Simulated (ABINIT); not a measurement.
## A GW chain in ABINIT: GaS (P6_3/mmc)

Aim: the G0W0 gap of GaS (P6_3/mmc) on PBE, step by step.

Program: ABINIT 10.8.3. Level of theory: PBE and many-body steps on it, plane waves. Results are calculated unless marked as measured.

**Experimental background.**

- Gap 3.05 eV: direct gap; 77 K; bulk crystal (earlier work) (quoted in “Vapor-liquid-solid growth of highly-mismatched semiconductor nanowires with high-fidelity van der Waals layer stacking”, 2022, arxiv:2211.03366).

- Gap 2.58 eV: gap from photoconductivity onset (indirect); photoconductivity spectroscopy; 300 K; bulk crystal (layered crystal grown by chemical vapour transport with I2) (“Photoelectric Properties of GaS1−xSex (0 ≤ x ≤ 1) Layered Crystals”, 2024, pmc:11054839).

- Gap 2.52 eV: optical gap from photocurrent edge; photoconductivity spectroscopy; bulk crystal (thick flake, 300-350 nm, on Au electrodes) (“Growth and Liquid-Phase Exfoliation of GaSe1−xSx Crystals”, 2022, pmc:9605154).

Report form: the programs' logs are mostly left out.

## (1) Set-up

It takes space group P6_3/mmc (No. 194, hexagonal). The conventional cell has a = 3.585 Å, b = 3.585 Å, c = 15.500 Å, α = 90.00°, β = 90.00°, γ = 120.00°. Nearest to Ga lie 3 S at 2.34 Å and 1 Ga at 2.48 Å. S has 3 Ga at 2.34 Å nearest. Farther neighbours and most contacts between anions are not listed.

Structure file:

```cif
data_structure
_symmetry_space_group_name_H-M 'P6_3/mmc'
_symmetry_Int_Tables_number 194
_cell_length_a 3.5850
_cell_length_b 3.5850
_cell_length_c 15.5000
_cell_angle_alpha 90.000
_cell_angle_beta 90.000
_cell_angle_gamma 120.000
_cell_volume 172.52
loop_
_atom_site_label
_atom_site_type_symbol
_atom_site_symmetry_multiplicity
_atom_site_Wyckoff_symbol
_atom_site_fract_x
_atom_site_fract_y
_atom_site_fract_z
_atom_site_occupancy
Ga1 Ga 4 f 0.33333 0.66667 0.17000 1
S1 S 4 f 0.33333 0.66667 0.60000 1
```

The cell and positions come from the Crystallography Open Database and are kept as given unless a step says otherwise.

## (2) Ground state

This step: ABINIT 10.8.3; DFT, PBE, plane waves, norm-conserving pseudopotentials.

The ground-state density comes first.

Contents of run.abi:

```
acell 3*1.0 Angstrom
rprim 
  3.585000000019 -0.000000000004 0.000000000000
  -1.792500000006 3.104701072586 0.000000000000
  0.000000000000 0.000000000000 15.500000000000
ntypat 2
znucl 31 16
natom 8
typat 1 1 1 1 2 2 2 2
xred 
  0.333333333333 0.666666666667 0.170000000000
  0.666666666667 0.333333333333 0.670000000000
  0.333333333333 0.666666666667 0.330000000000
  0.666666666667 0.333333333333 0.830000000000
  0.333333333333 0.666666666667 0.600000000000
  0.666666666667 0.333333333333 0.100000000000
  0.333333333333 0.666666666667 0.900000000000
  0.666666666667 0.333333333333 0.400000000000
pp_dirpath "pseudos"
pseudos "Ga.upf, S.upf"
ecut 45
ngkpt 6 6 2
nshiftk 1
shiftk 0 0 0
kptopt 1
chksymbreak 0
nband 62
occopt 1
tolvrs 1e-10
nstep 60
prtwf 0
optforces 0
optstress 0
indata_prefix "in"
outdata_prefix "out"
tmpdata_prefix "tmp"
```

The run is started by

```console
> OMP_NUM_THREADS=1 mpirun -n 8 abinit run.abi > log
```

Run time: 2 min. Hardware: 8 MPI ranks of AMD EPYC 9R45, shared host; peak memory 1.5 GiB.

This step gave:

* total energy: -28230.3388 eV
* gap: 1.582 eV
* k of the valence top: 0, 0, 0
* k of the conduction bottom: 0.5, 0, 0
* least direct gap: 1.644 eV

The gap is indirect, with the least direct gap 0.06 eV higher.

## (3) Bands along the symmetry lines

The cheap functional maps the bands first; the places of the edges decide which points the dearer methods must see.

run.abi: that of step 2 with these lines changed.

```diff
@@ -21,14 +21,53 @@
 ecut 45
-ngkpt 6 6 2
-nshiftk 1
-shiftk 0 0 0
-kptopt 1
-chksymbreak 0
-nband 62
-occopt 1
-tolvrs 1e-10
-nstep 60
+iscf -2
+irdden 1
+kptopt 0
+nkpt 39
+kpt 
+  0.00000000 0.00000000 0.00000000
+  0.12500000 0.00000000 0.00000000
+  0.25000000 0.00000000 0.00000000
+  0.37500000 0.00000000 0.00000000
+  0.50000000 0.00000000 0.00000000
+  0.45833333 0.08333333 0.00000000
+  0.41666666 0.16666666 0.00000000
+  0.37500000 0.25000000 0.00000000
+  0.33333333 0.33333333 0.00000000
+  0.25000000 0.25000000 0.00000000
+  0.16666666 0.16666666 0.00000000
+  0.08333333 0.08333333 0.00000000
+  0.00000000 0.00000000 0.00000000
+  0.00000000 0.00000000 0.12500000
+  0.00000000 0.00000000 0.25000000
+  0.00000000 0.00000000 0.37500000
+  0.00000000 0.00000000 0.50000000
+  0.12500000 0.00000000 0.50000000
+  0.25000000 0.00000000 0.50000000
+  0.37500000 0.00000000 0.50000000
+  0.50000000 0.00000000 0.50000000
+  0.45833333 0.08333333 0.50000000
+  0.41666666 0.16666666 0.50000000
+  0.37500000 0.25000000 0.50000000
+  0.33333333 0.33333333 0.50000000
+  0.25000000 0.25000000 0.50000000
+  0.16666666 0.16666666 0.50000000
+  0.08333333 0.08333333 0.50000000
+  0.00000000 0.00000000 0.50000000
+  0.50000000 0.00000000 0.50000000
+  0.50000000 0.00000000 0.37500000
+  0.50000000 0.00000000 0.25000000
+  0.50000000 0.00000000 0.12500000
+  0.50000000 0.00000000 0.00000000
+  0.33333333 0.33333333 0.50000000
+  0.33333333 0.33333333 0.37500000
+  0.33333333 0.33333333 0.25000000
+  0.33333333 0.33333333 0.12500000
+  0.33333333 0.33333333 0.00000000
+istwfk *1
+nband 61
+nbdbuf 2
+tolwfr 1e-08
+nstep 40
 prtwf 0
-optforces 0
-optstress 0
+prtvol 0
 indata_prefix "in"
```

Elapsed: 2.4 min, on 8 MPI ranks; peak memory 1.6 GiB.

Numbers from this step:

```
gap                        : 1.582 eV
k of the valence top       : 0, 0, 0
k of the conduction bottom : 0.5, 0, 0
least direct gap           : 1.644 eV
```

The gap is 1.582 eV, as in the run before at this level.

The electronic bands at the labelled points (eV, zero at the top of the highest filled band):

```tsv
point	band 51	band 52	band 53	band 54	band 55	band 56	band 57	band 58
Γ	-1.45	-1.42	-1.42	0.00	1.64	2.35	2.84	3.05
halfway	-2.22	-2.06	-1.00	-0.59	2.36	2.76	2.79	2.88
M	-2.58	-2.37	-2.19	-1.64	1.58	1.68	2.07	2.36
halfway	-2.69	-2.24	-2.15	-1.64	2.26	2.28	2.47	3.08
K	-2.37	-2.37	-1.95	-1.95	1.78	2.30	3.16	3.16
halfway	-2.65	-2.31	-0.95	-0.77	2.96	3.12	3.20	3.34
Γ	-1.45	-1.42	-1.42	0.00	1.64	2.35	2.84	3.05
halfway	-1.43	-1.43	-1.22	-0.23	1.80	2.28	2.87	3.01
A	-1.45	-1.45	-0.73	-0.73	2.09	2.09	2.93	2.93
halfway	-2.11	-2.11	-0.74	-0.74	2.51	2.51	2.85	2.85
L	-2.58	-2.58	-1.91	-1.91	1.79	1.79	2.04	2.04
halfway	-2.43	-2.43	-1.85	-1.85	2.27	2.27	2.74	2.74
H	-2.55	-2.55	-1.84	-1.84	2.00	2.00	3.06	3.06
halfway	-2.71	-2.71	-0.82	-0.82	3.06	3.06	3.25	3.25
A	-1.45	-1.45	-0.73	-0.73	2.09	2.09	2.93	2.93
jump to L	-2.58	-2.58	-1.91	-1.91	1.79	1.79	2.04	2.04
halfway	-2.60	-2.43	-2.11	-1.72	1.62	1.80	1.98	2.27
M	-2.58	-2.37	-2.19	-1.64	1.58	1.68	2.07	2.36
jump to H	-2.55	-2.55	-1.84	-1.84	2.00	2.00	3.06	3.06
halfway	-2.46	-2.46	-1.89	-1.89	1.84	2.20	3.11	3.11
K	-2.37	-2.37	-1.95	-1.95	1.78	2.30	3.16	3.16
```

## (4) Empty states on the mesh, 3×3×1 mesh, 202 bands

The sums over transitions need many empty states on a uniform mesh; this step solves for them.

Contents of run.abi:

```
acell 3*1.0 Angstrom
rprim 
  3.585000000019 -0.000000000004 0.000000000000
  -1.792500000006 3.104701072586 0.000000000000
  0.000000000000 0.000000000000 15.500000000000
ntypat 2
znucl 31 16
natom 8
typat 1 1 1 1 2 2 2 2
xred 
  0.333333333333 0.666666666667 0.170000000000
  0.666666666667 0.333333333333 0.670000000000
  0.333333333333 0.666666666667 0.330000000000
  0.666666666667 0.333333333333 0.830000000000
  0.333333333333 0.666666666667 0.600000000000
  0.666666666667 0.333333333333 0.100000000000
  0.333333333333 0.666666666667 0.900000000000
  0.666666666667 0.333333333333 0.400000000000
pp_dirpath "pseudos"
pseudos "Ga.upf, S.upf"
ecut 45
ngkpt 3 3 1
nshiftk 1
shiftk 0 0 0
kptopt 1
chksymbreak 0
iscf -2
irdden 1
istwfk *1
nband 202
nbdbuf 18
tolwfr 1e-09
nstep 60
prtvol 0
indata_prefix "in"
outdata_prefix "out"
tmpdata_prefix "tmp"
```

Elapsed: 2.2 min, on 8 MPI ranks; peak memory 1 GiB; 18 min of CPU time.

Numbers from this step:

| Property | Result |
| --- | --- |
| gap | 1.644 eV |
| k of the valence top | 0, 0, 0 |
| k of the conduction bottom | 0, 0, 0 |
| least direct gap | 1.644 eV |
| k points computed | 3 |
| lowest point of the top converged band, above the valence top | 40.83 eV |

On this mesh the gap is 1.644 eV. The earlier step found 1.582 eV, so this mesh misses an edge.

## (5) Screening, 3×3×1 mesh, 184 bands, screening to 108.8 eV

The RPA dielectric matrix is built and inverted for each q.

This step: RPA screening on PBE, plane waves, norm-conserving pseudopotentials.

run.abi: that of step 4 with these lines changed.

```diff
@@ -26,10 +26,11 @@
 chksymbreak 0
-iscf -2
-irdden 1
 istwfk *1
-nband 202
-nbdbuf 18
-tolwfr 1e-09
-nstep 60
-prtvol 0
+occopt 1
+irdwfk 1
+optdriver 3
+nband 184
+ecuteps 4
+inclvkb 2
+awtr 1
+symchi 1
 indata_prefix "in"
```

It took 51 s on 8 MPI ranks; peak memory 4.3 GiB.

This step gave:

```yaml
eps_infinity_with_local_fields_on_this_mesh_along_the_program_s_q_direction: 9.636
the_same_without_local_fields: 11.04
plasma_frequency: 29.38 eV
plane_waves_in_the_screening_matrix: 393
```

Local fields lower ε∞ by 13 %. On a Γ-centred mesh this coarse the value itself is usually too large, while a short band sum pulls it down.

## (6) Self-energy, 3×3×1 mesh, 184 bands, screening to 108.8 eV

The self-energy is evaluated for the states that the input lists, and the levels follow from it, in one-shot runs by the linearised quasiparticle equation.

This step: G0W0 on PBE, plane waves, norm-conserving pseudopotentials.

run.abi: that of step 5 with these lines changed.

```diff
@@ -29,8 +29,15 @@
 irdwfk 1
-optdriver 3
+optdriver 4
 nband 184
+gwcalctyp 0
+ecutsigx 45
+symsigma 1
+nkptgw 1
+kptgw 
+  0.0000000000 0.0000000000 0.0000000000
+bdgw 
+  52 56
 ecuteps 4
-inclvkb 2
-awtr 1
-symchi 1
+irdscr 1
+ppmodel 1
 indata_prefix "in"
```

It took 7.6 s on 8 MPI ranks; peak memory 2.5 GiB.

Numbers from this step:

- G0W0 gap on the points computed: 2.755 eV
- starting gap on the mesh: 1.644 eV
- k of the valence top: 0, 0, 0
- k of the conduction bottom: 0, 0, 0
- Z at the valence top: 0.784
- Z at the conduction bottom: 0.798
- least direct G0W0 gap on the computed points: 2.755 eV

The gap on the mesh goes from 1.64 eV to 2.75 eV, a correction of +1.11 eV. The start differs from the 1.58 eV found before because the two sample other k points.

Limits: finite bands, cutoff and mesh; no spin-orbit coupling; coarse k mesh. v1 is the top filled band, c1 the lowest empty one. Levels before and after the correction, in eV, zero at the valence-band top of each column:

```tsv
	conduction bottom	valence top
Kohn-Sham	1.64	0.00
G0W0	2.75	0.00
```

```tsv
	level	energy (eV)
Kohn-Sham	Γ v3-v2	-1.424
Kohn-Sham	Γ v1	0.000
Kohn-Sham	Γ c1	1.644
Kohn-Sham	Γ c2	2.345
G0W0	Γ v3-v2	-1.515
G0W0	Γ v1	0.000
G0W0	Γ c1	2.755
G0W0	Γ c2	3.527
```

## (7) Where the time went

Times are wall times on 8 MPI ranks of AMD EPYC 9R45, shared host, good to a factor of about two.

```tsv
step	time	share	memory (GiB)
ground state	2 min	27 %	1.5
bands along the symmetry lines	2.4 min	32 %	1.6
empty states on the mesh	2.2 min	29 %	1.0
screening	51 s	11 %	4.3
self-energy	7.6 s	2 %	2.5
```

## (8) What came out

```yaml
pbe_gap: 1.58 eV, indirect
g0w0_gap_on_the_mesh: 2.75 eV
g0w0_gap_over_the_zone_rigid_shift: 2.69 eV
gw_settings: 3×3×1 mesh, 184 bands, screening to 108.8 eV, Godby-Needs plasmon pole
known_limits: not at the basis limit; no spin-orbit coupling; coarse k mesh
```

What this shows: G0W0 moves the gap on the mesh from 1.64 eV to 2.75 eV (+1.11 eV), with Z of 0.78 and 0.80 at the edges. The mesh misses the band edges by 0.06 eV in all; a rigid shift gives 2.69 eV for the zone. Local fields lower the RPA ε∞ on this mesh from 11.04 to 9.64; a Γ-centred mesh this coarse tends to raise both, most where the direct gap is narrow, while a short band sum lowers them. Only 1 of the mesh's irreducible points was corrected, so a valley elsewhere could overtake. Against experiment, by G0W0@PBE: the direct gap of 2.75 eV lies −0.29 eV from the measured 3.05 eV (direct, 77 K, quoted 2022); the gap of 2.69 eV lies +0.11 eV from the measured 2.58 eV (transport, 300 K, 2024); the gap of 2.69 eV lies +0.17 eV from the measured 2.52 eV (optical, 2022). An exciton line or allowed optical edge lies below the quasiparticle gap by the binding energy; a forbidden edge can push the onset above it. The calculation has static nuclei and no excitons; a measured gap holds zero-point and thermal motion, which mostly lowers it. Bands and cutoff are finite, so the gap is not at the basis limit. The miss can reach some tenths of an eV and take either sign; the mesh is an error of its own. In the G0W0 run levels were corrected at 1 k point alone, so a gap called «on the mesh» is the least over those, and an edge elsewhere would be missed. A denser mesh or path gives a starting gap of 1.58 eV: the GW mesh misses a band edge, so its gaps are not the fundamental one. The 3×3×1 mesh is coarse for this cell, which bears on the long-range parts of exchange and screening. The many-body steps are scalar-relativistic: spin-orbit coupling is not in them.

[Paths, hosts, dates, memory and timing lines, banners, echoed tables and standing remarks are left out of the program output.]

[Logs are printed without paths, hosts, clocks, repeated set-up lines and the standing remarks that a program may print on its own settings, such as how far it seeks lower states.]

[Runs of the session that timed out or met a known fault of the program may be left out.]

[Hosts, paths, dates, database ids (printed as entryN), source tags and the programs' standing remarks are cut or masked in the printed files.]

[G0W0 gaps are taken among the corrected bands and points alone; a level outside them can change the order at an edge.]

[Where the unnamed code stands beside ABINIT at settings called matched, ABINIT's density can come from a denser mesh and the files from another edition; pairs whose starting gaps differed by over 0.03 eV were left out, so agreement reads better than it is.]
